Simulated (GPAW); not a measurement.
# Core-hole calculation of the Sn K edge in SnP (I4mm), part 2 of 3

Aim: the near-edge shape at the Sn K edge of SnP (I4mm), and what the core hole does to it.

GPAW 26.7.0; X-ray absorption from dipole matrix elements to empty bands, plane-wave PAW LDA.

So far. Step 2 (The field without a hole): The mesh shows no gap, so the system is treated as a metal and the core electron is put at the Fermi level (neutral cell). Step 3 (Spectrum without a core hole, Sn atom 1): Main maxima below 27 eV (height): 6.2 eV (1.20). A K edge sees empty p states on the absorber.

## (5) Spectrum with XCH, Sn atom 1

The holes are 6.8 Å apart. In GPAW the data set carries the hole's charge, so charge=0 means a charged cell and charge=-1 a neutral one. The excited electron is kept in the cell, where it fills the lowest empty states and screens the hole. After the field has converged, empty bands are computed with the density fixed and the dipole matrix elements are summed.

File xas.py:

```python
import numpy as np
from ase import Atoms
from ase.parallel import parprint, paropen
from gpaw import GPAW, PW, FermiDirac, Mixer, MixerDif, setup_paths
from gpaw.test import gen
setup_paths.insert(0, '.')
gen('Sn', name='fch1s', xcname='LDA', corehole=(1, 0, 1), write_xml=True)
from gpaw.mpi import world
world.barrier()

atoms = Atoms('Sn6P6',
    cell=[[-1.9155, -5.7465, 2.9815],
     [-1.9155, 5.7465, 2.9815],
     [-3.831, 0, -5.963]],
    scaled_positions=[[0, 0, 0],
     [0.66666667, 0.33333333, 0],
     [0.33333333, 0.66666667, 0],
     [0.5, 0.5, 0.5],
     [0.16666667, 0.83333333, 0.5],
     [0.83333333, 0.16666667, 0.5],
     [0.214, 0.214, 0.786],
     [0.88066667, 0.54733333, 0.786],
     [0.54733333, 0.88066667, 0.786],
     [0.714, 0.714, 0.286],
     [0.38066667, 0.04733333, 0.286],
     [0.04733333, 0.38066667, 0.286]],
    pbc=True)
atoms.calc = calc = GPAW(legacy_gpaw=True, mode=PW(430), xc='LDA', setups={0: 'fch1s'},
    kpts={'size': (3, 3, 3), 'gamma': True}, occupations=FermiDirac(0.1),
    charge=-1, mixer=Mixer(0.1, 5, 50), maxiter=150,
    convergence={'density': 0.0001}, txt='scf.txt')
energy = atoms.get_potential_energy() + calc.get_reference_energy()
ef = calc.get_fermi_level()
out = dict(energy=energy, fermi=ef, forces=atoms.get_forces().tolist())
parprint(f'all-electron energy {energy:.4f} eV, Fermi level {ef:.4f} eV')
ev = np.array([[calc.get_eigenvalues(k, s) for k in range(len(calc.get_ibz_k_points()))] for s in range(calc.get_number_of_spins())])
out['homo'], out['lumo'], out['counts'] = ev[ev < ef].max(), ev[ev > ef].min(), sorted(set((ev < ef).sum((0, 2)).tolist()))
out['filled'] = (ev[:, 0] < ef).sum(1).tolist()

from ase.units import Ha
from gpaw.xas import dipole_matrix_elements
nb = int(calc.get_number_of_electrons() / 2) + 159
top, nb = nb, nb + 8 + nb // 12
nscf = calc.fixed_density(kpts={'size': (3, 3, 3), 'gamma': True}, nbands=nb,
    convergence={'bands': top, 'eigenstates': 1e-5}, maxiter=60, txt='nscf.txt')
cell = atoms.cell.array
ops = [cell.T @ U.T @ np.linalg.inv(cell.T) for U in nscf.wfs.kd.symmetry.op_scc]
E = np.arange(-6, 34, 0.1)
fwhm = np.interp(E, [4, 25], [8.49, 8.49])
Y, X, zero, highest = 0, 0, 1e9, 1e9
for spin in range(nscf.get_number_of_spins()):
    wfs = nscf.wfs
    A = dipole_matrix_elements(wfs.setups[0])
    eps = np.zeros((wfs.kd.nibzkpts, nb))
    d = np.zeros((3, A.shape[1], wfs.kd.nibzkpts, nb), complex)
    for kpt in wfs.kpt_u:
        if kpt.s == spin and 0 in kpt.P_ani:
            eps[kpt.k] = kpt.eps_n * Ha
            d[:, :, kpt.k] = (kpt.weight * wfs.nspins / 2) ** 0.5 * np.inner(A, kpt.P_ani[0])
    world.sum(eps)
    world.sum(d)
    T = np.einsum('amkn,bmkn->abkn', d, d.conj()).real
    T = sum(np.einsum('ai,ijkn,bj->abkn', R, T, R) for R in ops) / len(ops)
    empty = eps > ef
    zero, highest = min(zero, eps[empty].min()), min(highest, eps[:, top - 1].min())
    lines = [(eps, T, empty)] if spin == 0 else lines + [(eps, T, empty)]
for eps, T, empty in lines:
    f = np.einsum('aakn->akn', T).reshape(3, -1)
    x = eps.ravel() - zero
    w = np.interp(x, E, fwhm) / 2.35482
    g = np.exp(-0.5 * ((E[:, None] - x) / w) ** 2) / (w * (2 * np.pi) ** 0.5)
    Y = Y + (f * empty.ravel()) @ g.T
    X = X + (f * ~empty.ravel()) @ g.T
out.update(E=E.round(2).tolist(), xas=Y.tolist(), xes=X.tolist(), zero=zero, valid=highest - zero, nk=len(eps), nb=nb)
for i in range(0, len(E), 10):
    parprint(f'{E[i]:7.2f}', *(f'{v:10.3e}' for v in Y[:, i]))
import json
with paropen('out.json', 'w') as f:
    json.dump(out, f)
```

The run is started by

```console
OMP_NUM_THREADS=1 mpirun -n 4 gpaw python xas.py
```

Numbers of over 12 decimals in the logs are rounded to 6 here.

Log:

```text
Input parameters:
  charge: -1
  convergence: {density: 0.0001}
  kpts: {gamma: True,
         size: (3, 3, 3)}
  maxiter: 150
  mixer: {backend: pulay,
          beta: 0.1,
          method: separate,
          nmaxold: 5,
          weight: 50}
  mode: {ecut: 430.0,
         name: pw}
  occupations: {fixmagmom: False,
                name: fermi-dirac,
                width: 0.1}
  setups: {0: fch1s}

Initialize ...

[... PAW data sets ...]

Reference energy: -1033564.637989  # eV

Spin-paired calculation

[... convergence settings ...]
Symmetries present (total): 2
  [... symmetry matrices ...]

27 k-points: 3 x 3 x 3 Monkhorst-Pack grid
10 k-points in the irreducible part of the Brillouin zone
       k-points in crystal coordinates                weights
   0:     0.00000000    0.00000000    0.00000000          1/27
   1:     0.00000000    0.00000000    0.33333333          2/27
   2:     0.33333333   -0.33333333    0.00000000          2/27
   3:     0.33333333   -0.33333333    0.33333333          4/27
   4:     0.33333333    0.00000000   -0.33333333          4/27
   5:     0.33333333    0.00000000    0.00000000          4/27
   6:     0.33333333    0.00000000    0.33333333          4/27
   7:     0.33333333    0.33333333   -0.33333333          2/27
   8:     0.33333333    0.33333333    0.00000000          2/27
   9:     0.33333333    0.33333333    0.33333333          2/27

Wave functions: Plane wave expansion
  Cutoff energy: 430.000 eV
  Number of coefficients (min, max): 5282, 5335
  Pulay-stress correction: 0.000000 eV/Ang^3 (de/decut=0.000000)
  Using FFTW library
  Wavefunction extrapolation:
    Improved wavefunction reuse through dual PAW basis

Occupation numbers: Fermi-Dirac:
  width: 0.1000  # eV

Eigensolver
   Davidson(niter=2)

Densities:
  Coarse grid: 35*35*35 grid
  Fine grid: 70*70*70 grid
  Total Charge: 0.000000

Density mixing:
  Method: separate
  Backend: pulay
  Linear mixing parameter: 0.1
  old densities: 5
  Width of damping distribution: 1.1
  Damping of long wavelength oscillations: 50

[... Hamiltonian set-up ...]
Number of atoms: 12
Number of atomic orbitals: 78
Number of bands in calculation: 73
Number of valence electrons: 115
Bands to converge: occupied

... initialized

Initializing position-dependent things.

Density initialized from atomic densities
Creating initial wave functions:
  73 bands from LCAO basis set

                    Sn

              P SnSn

           P        P
              Sn        Sn
        P         P
            Sn

              P

Atomic positions and initial magnetic moments

Positions:
   0 Sn     0.000000    0.000000    0.000000    ( 0.0000,  0.0000,  0.0000)
   1 Sn    -1.915500   -1.915500    2.981500    ( 0.0000,  0.0000,  0.0000)
   2 Sn    -1.915500    1.915500    2.981500    ( 0.0000,  0.0000,  0.0000)
   3 Sn    -3.831000    0.000000    0.000000    ( 0.0000,  0.0000,  0.0000)
   4 Sn    -3.831000    3.831000    0.000000    ( 0.0000,  0.0000,  0.0000)
   5 Sn    -3.831000   -3.831000    0.000000    ( 0.0000,  0.0000,  0.0000)
   6 P     -3.831000   -0.000000   -3.410836    ( 0.0000,  0.0000,  0.0000)
   7 P     -5.746500   -1.915500   -0.429336    ( 0.0000,  0.0000,  0.0000)
   8 P     -5.746500    1.915500   -0.429336    ( 0.0000,  0.0000,  0.0000)
   9 P     -3.831000    0.000000    2.552164    ( 0.0000,  0.0000,  0.0000)
  10 P     -1.915500   -1.915500   -0.429336    ( 0.0000,  0.0000,  0.0000)
  11 P     -1.915500    1.915500   -0.429336    ( 0.0000,  0.0000,  0.0000)

Unit cell:
           periodic     x           y           z      points  spacing
  1. axis:    yes   -1.915500   -5.746500    2.981500    35     0.1606
  2. axis:    yes   -1.915500    5.746500    2.981500    35     0.1606
  3. axis:    yes   -3.831000    0.000000   -5.963000    35     0.1842

  Lengths:   6.751351   6.751351   7.087590
  Angles:  102.602544 102.602544 116.676765

Effective grid spacing dv^(1/3) = 0.1830

iter:   1   -75.979519
iter:   2   -74.529613   -1.29  -1.20
iter:   3   -73.354084   -1.61  -1.31
iter:   4   -73.260620   -2.76  -1.57
iter:   5   -73.243716   -2.92  -1.73
iter:   6   -73.223239c  -3.01  -2.03
iter:   7   -73.216032c  -3.63  -2.50
iter:   8   -73.212753c  -4.09  -2.75
iter:   9   -73.212170c  -5.28  -3.07
iter:  10   -73.212062c  -5.27  -3.23
iter:  11   -73.212050c  -5.82  -3.45
iter:  12   -73.212050c  -6.02  -3.62
iter:  13   -73.212043c  -7.31  -3.88
iter:  14   -73.212039c  -7.22  -3.91
iter:  15   -73.212043c  -7.23  -4.07c
iter:  16   -73.212042c  -8.45c -4.35c

Converged after 16 iterations.

Dipole moment: (1.523330, 0.000000, -5.055344) |e|*Ang

Energy contributions relative to reference atoms: (reference = -1033564.637989)

Kinetic:        +82.065875
Potential:      -77.889587
External:        +0.000000
XC:             -77.520052
Entropy (-ST):   -0.124130
Local:           +0.193788
SIC:             +0.000000
--------------------------
Free energy:    -73.274107
Extrapolated:   -73.212042

Showing only first 2 kpts
 Kpt  Band  Eigenvalues  Occupancy
  0    55      6.31666    1.99978
  0    56      6.55979    1.99752
  0    57      6.83751    1.96086
  0    58      6.88618    1.93709

  1    55      6.03926    1.99999
  1    56      7.26032    0.84417
  1    57      7.71262    0.01573
[...]
Fermi level: 7.22890

No gap
No difference between direct/indirect transitions

Forces in eV/Ang:
  0 Sn    0.02944    0.00000   -0.22270
  1 Sn   -0.09329   -0.04454   -0.30637
  2 Sn   -0.09329    0.04454   -0.30637
  3 Sn    0.00486    0.00000   -0.23355
  4 Sn    0.10800   -0.08279   -0.30388
  5 Sn    0.10800    0.08279   -0.30388
  6 P    -0.01235    0.00000   -0.04532
  7 P     0.06853   -0.06095    0.36754
  8 P     0.06853    0.06095    0.36754
  9 P    -0.01341    0.00000    0.31135
 10 P    -0.08715   -0.08352    0.32783
 11 P    -0.08715    0.08352    0.32783
Scalar-relativistic atomic LDA calculation for Sn (Tin, Z=50)
Core hole in 1s state (1s occupation: 1.0)
750 radial gridpoints.
|------------------------------------------------|
|------------------------------------------------|
[... the atom generator's iteration count ...]

Energy contributions:
-------------------------
Kinetic:    +5276.056261
XC:          -143.890541
Potential: -10225.661103
-------------------------
Total:      -5093.495383

state      eigenvalue         ekin         rmax
-----------------------------------------------
1s^1.0 : -1088.196241  1367.904766        0.019
2s^2.0 :  -167.334963   290.036643        0.105
2p^6.0 :  -152.111082   277.465433        0.083
3s^2.0 :   -33.069662    83.401320        0.303
3p^6.0 :   -27.833859    78.099019        0.294
3d^10.0:   -19.332510    71.560928        0.244
4s^2.0 :    -5.688765    22.953194        0.727
4p^6.0 :    -4.044466    19.741147        0.763
4d^10.0:    -1.556882    13.630167        0.846
5s^2.0 :    -0.761474     3.525616        1.879
5p^2.0 :    -0.450294     2.286700        2.241
-----------------------------------------------
(units: Bohr and Hartree)

Generating PAW setup
Kinetic energy of the core from tauc = 5260.686108730145
Cutoffs:
rc(s)=2.270
rc(p)=2.400
rc(d)=2.240
rc(vbar)=2.250
rc(comp)=2.260
rc(nct)=2.400

Kinetic energy of the core states: 5128.129960
Charge: 1.0
Core electrons: 35.0
Valence electrons: 14.0
Pseudo-core charge: 0.221958
Shape function alpha=1.958
Pseudo-electron charge 6.372038
state    eigenvalue         norm
--------------------------------
5s(2) :    -0.761474     1.228420
*s    :     0.238526
5p(2) :    -0.450294     1.048618
*p    :     0.549706
4d(10):    -1.556882     0.159600
*d    :    -0.556882
--------------------------------

Diagonalizing with gridspacing h=0.050

state   all-electron     PAW
-------------------------------
5s:      -0.761474    -0.762236
5p:      -0.450294    -0.451667
4d:      -1.556882    -1.557625
*f:                   -0.025424
-------------------------------
all-electron energy -1033637.8500 eV, Fermi level 7.2289 eV
[...]
31.00  1.388e-08  1.392e-08  1.326e-08
  32.00  1.361e-08  1.366e-08  1.221e-08
  33.00  1.305e-08  1.309e-08  1.106e-08
```

The job ended after 2.3 min (4 MPI ranks of Arm Neoverse V2, shared host; peak memory 0.36 GiB; 9.2 min of CPU time).

The Sn K spectrum, Sn atom 1, excited-electron core hole (neutral cell) (energy from the lowest empty level; intensity scaled to a mean of 1 over the first 20 eV; polarised curves are means over the symmetry-equivalent atoms):

```csv
E (eV),isotropic,ε ⊥ c,ε ∥ c
-2.0,0.46,0.47,0.45
-1.4,0.56,0.56,0.55
-0.8,0.66,0.67,0.65
-0.2,0.76,0.77,0.75
0.4,0.87,0.87,0.85
1.0,0.96,0.97,0.94
1.6,1.05,1.05,1.03
2.2,1.12,1.13,1.10
2.8,1.17,1.19,1.15
3.4,1.21,1.23,1.19
4.0,1.24,1.25,1.21
4.6,1.25,1.26,1.21
5.2,1.24,1.26,1.20
5.8,1.22,1.25,1.18
6.4,1.20,1.22,1.15
7.0,1.17,1.19,1.12
7.6,1.13,1.16,1.09
8.2,1.10,1.12,1.06
8.8,1.07,1.08,1.03
9.4,1.03,1.05,1.01
10.0,1.00,1.01,0.99
10.6,0.98,0.98,0.97
11.2,0.95,0.95,0.95
11.8,0.93,0.93,0.94
12.4,0.91,0.91,0.93
13.0,0.90,0.89,0.92
13.6,0.89,0.88,0.90
14.2,0.88,0.87,0.89
14.8,0.87,0.86,0.88
15.4,0.86,0.86,0.87
16.0,0.85,0.85,0.86
16.6,0.85,0.85,0.84
17.2,0.84,0.84,0.83
17.8,0.83,0.83,0.82
18.4,0.82,0.82,0.82
19.0,0.81,0.81,0.82
19.6,0.80,0.80,0.82
20.2,0.80,0.78,0.82
20.8,0.79,0.77,0.83
21.4,0.78,0.75,0.85
22.0,0.78,0.74,0.86
22.6,0.78,0.73,0.88
23.2,0.77,0.72,0.89
23.8,0.78,0.71,0.91
24.4,0.78,0.71,0.92
25.0,0.78,0.71,0.93
25.6,0.79,0.71,0.93
26.2,0.79,0.72,0.93
26.8,0.79,0.73,0.92
27.4,0.80,0.74,0.91
28.0,0.80,0.76,0.89
28.6,0.80,0.77,0.87
29.2,0.80,0.78,0.84
29.8,0.79,0.78,0.81
30.4,0.79,0.79,0.78
```

Main maxima below 26 eV (height): 4.6 eV (1.25). 

## (6) Spectrum with HCH, Sn atom 1

The holes are 6.8 Å apart. The data set carries half a charge, which charge=0 leaves uncompensated but for the background. Half a hole is Slater's transition state, a compromise that weakens the attraction. After the field has converged, empty bands are computed with the density fixed and the dipole matrix elements are summed.

Changed against the first core-hole run: core hole from full to half.

Changes to xas.py since step 5:

```diff
@@ -6,3 +6,3 @@
 setup_paths.insert(0, '.')
-gen('Sn', name='fch1s', xcname='LDA', corehole=(1, 0, 1), write_xml=True)
+gen('Sn', name='hch1s', xcname='LDA', corehole=(1, 0, 0.5), write_xml=True)
 from gpaw.mpi import world
@@ -27,5 +27,5 @@
     pbc=True)
-atoms.calc = calc = GPAW(legacy_gpaw=True, mode=PW(430), xc='LDA', setups={0: 'fch1s'},
+atoms.calc = calc = GPAW(legacy_gpaw=True, mode=PW(430), xc='LDA', setups={0: 'hch1s'},
     kpts={'size': (3, 3, 3), 'gamma': True}, occupations=FermiDirac(0.1),
-    charge=-1, mixer=Mixer(0.1, 5, 50), maxiter=150,
+    charge=0, mixer=Mixer(0.1, 5, 50), maxiter=150,
     convergence={'density': 0.0001}, txt='scf.txt')
```

Log:

```text
Input parameters:
  convergence: {density: 0.0001}
  kpts: {gamma: True,
         size: (3, 3, 3)}
  maxiter: 150
  mixer: {backend: pulay,
          beta: 0.1,
          method: separate,
          nmaxold: 5,
          weight: 50}
  mode: {ecut: 430.0,
         name: pw}
  occupations: {fixmagmom: False,
                name: fermi-dirac,
                width: 0.1}
  setups: {0: hch1s}

Initialize ...

[...]
*d    :    -0.239794
--------------------------------

Diagonalizing with gridspacing h=0.050

state   all-electron     PAW
-------------------------------
5s:      -0.569364    -0.569997
5p:      -0.285785    -0.286720
4d:      -1.239794    -1.240629
*f:                    0.024177
-------------------------------
all-electron energy -1048351.4993 eV, Fermi level 7.0166 eV
[...]
32.00  1.354e-08  1.365e-08  1.309e-08
  33.00  1.295e-08  1.309e-08  1.183e-08
[key lines of the parts left out:]
Converged after 15 iterations.
Dipole moment: (1.520543, 0.000000, -5.004610) |e|*Ang
Free energy:    -71.394571
Fermi level: 7.01662
```

The job ended after 2.3 min (4 MPI ranks; peak memory 0.36 GiB).

```csv
E (eV),first run,this run
-2.0,0.46,0.38
-1.0,0.63,0.52
0.0,0.80,0.68
1.0,0.96,0.85
2.0,1.09,0.99
3.0,1.19,1.11
4.0,1.24,1.19
5.0,1.24,1.22
6.0,1.22,1.22
7.0,1.17,1.20
8.0,1.11,1.15
9.0,1.05,1.10
10.0,1.00,1.05
11.0,0.96,1.00
12.0,0.93,0.96
13.0,0.90,0.93
14.0,0.88,0.91
15.0,0.87,0.89
16.0,0.85,0.87
17.0,0.84,0.86
18.0,0.83,0.84
19.0,0.81,0.83
20.0,0.80,0.81
21.0,0.79,0.80
22.0,0.78,0.79
23.0,0.78,0.78
24.0,0.78,0.78
25.0,0.78,0.78
26.0,0.79,0.78
27.0,0.80,0.79
28.0,0.80,0.79
29.0,0.80,0.79
30.0,0.79,0.78
```

Against the first run the r.m.s. difference is 5 %. The highest intensity below 24 eV goes from 4.6 eV (1.25) to 5.4 eV (1.23).

## (7) Reference energy of the supercell

The cell and mesh change for the next run, so it gets a reference energy of its own.

File scf.py:

```python
import numpy as np
from ase import Atoms
from ase.parallel import parprint, paropen
from gpaw import GPAW, PW, FermiDirac, Mixer, MixerDif, setup_paths
from gpaw.test import gen
setup_paths.insert(0, '.')
gen('Sn', name='nch1s', xcname='LDA', corehole=(1, 0, 0), write_xml=True)
from gpaw.mpi import world
world.barrier()

atoms = Atoms('Sn3P3',
    cell=[[-1.9155, 1.9155, 2.9815],
     [1.9155, -1.9155, 2.9815],
     [3.831, 7.662, -0]],
    scaled_positions=[[0, 0, 0],
     [0.33333333, 0.66666667, 0.33333333],
     [0.66666667, 0.33333333, 0.66666667],
     [0.428, 0.428, 0],
     [0.76133333, 0.09466667, 0.33333333],
     [0.09466667, 0.76133333, 0.66666667]],
    pbc=True)
atoms.calc = calc = GPAW(legacy_gpaw=True, mode=PW(430), xc='LDA', setups={0: 'nch1s'},
    kpts={'size': (4, 4, 4), 'gamma': True}, occupations=FermiDirac(0.1),
    charge=0, mixer=Mixer(0.1, 5, 50), maxiter=150,
    convergence={'density': 0.0001}, txt='scf.txt')
energy = atoms.get_potential_energy() + calc.get_reference_energy()
ef = calc.get_fermi_level()
out = dict(energy=energy, fermi=ef, forces=atoms.get_forces().tolist())
parprint(f'all-electron energy {energy:.4f} eV, Fermi level {ef:.4f} eV')
ev = np.array([[calc.get_eigenvalues(k, s) for k in range(len(calc.get_ibz_k_points()))] for s in range(calc.get_number_of_spins())])
out['homo'], out['lumo'], out['counts'] = ev[ev < ef].max(), ev[ev > ef].min(), sorted(set((ev < ef).sum((0, 2)).tolist()))
out['filled'] = (ev[:, 0] < ef).sum(1).tolist()
import json
with paropen('out.json', 'w') as f:
    json.dump(out, f)
```

The run is started by

```console
OMP_NUM_THREADS=1 mpirun -n 4 gpaw python scf.py
```

Log:

```text
Input parameters:
  convergence: {density: 0.0001}
  kpts: {gamma: True,
         size: (4, 4, 4)}
  maxiter: 150
  mixer: {backend: pulay,
          beta: 0.1,
          method: separate,
          nmaxold: 5,
          weight: 50}
  mode: {ecut: 430.0,
         name: pw}
  occupations: {fixmagmom: False,
                name: fermi-dirac,
                width: 0.1}
  setups: {0: nch1s}

Initialize ...

[...]
warnings.warn(
<dir> UserWarning: Using symmetrized grid: (42,42,42).

  warnings.warn('Using symmetrized grid: ({},{},{}).\n'.format(*N_c))
<dir> UserWarning: Using symmetrized grid: (42,42,42).

  warnings.warn('Using symmetrized grid: ({},{},{}).\n'.format(*N_c))
<dir> UserWarning: Using symmetrized grid: (42,42,42).

  warnings.warn('Using symmetrized grid: ({},{},{}).\n'.format(*N_c))
all-electron energy -531446.9100 eV, Fermi level 7.0053 eV
[key lines of the parts left out:]
Converged after 12 iterations.
Dipole moment: (-0.000000, 0.000000, -5.727949) |e|*Ang
Free energy:    -32.357302
Fermi level: 7.00528
```

Run time: 27 s. Hardware: 4 MPI ranks; peak memory 0.28 GiB.

(Continued in part 3 of 3.)

[Banner, clock and machine lines of the logs are left out without a mark of their own.]

[Logs are printed without paths, hosts, clocks, repeated set-up lines and the standing remarks that a program may print on its own settings, such as how far it seeks lower states.]

[Hosts, paths, dates, database ids (printed as entryN), source tags and the programs' standing remarks are cut or masked in the printed files.]

[Lists of maxima count a maximum above −3 eV only where it reaches 4 % of the highest in the window and stands out from its surroundings by 2 % of it (1.5 % where it reaches 55 %); shoulders and weaker maxima are passed over, and of the rest the first, up to two pre-edge ones and the few strongest are named.]
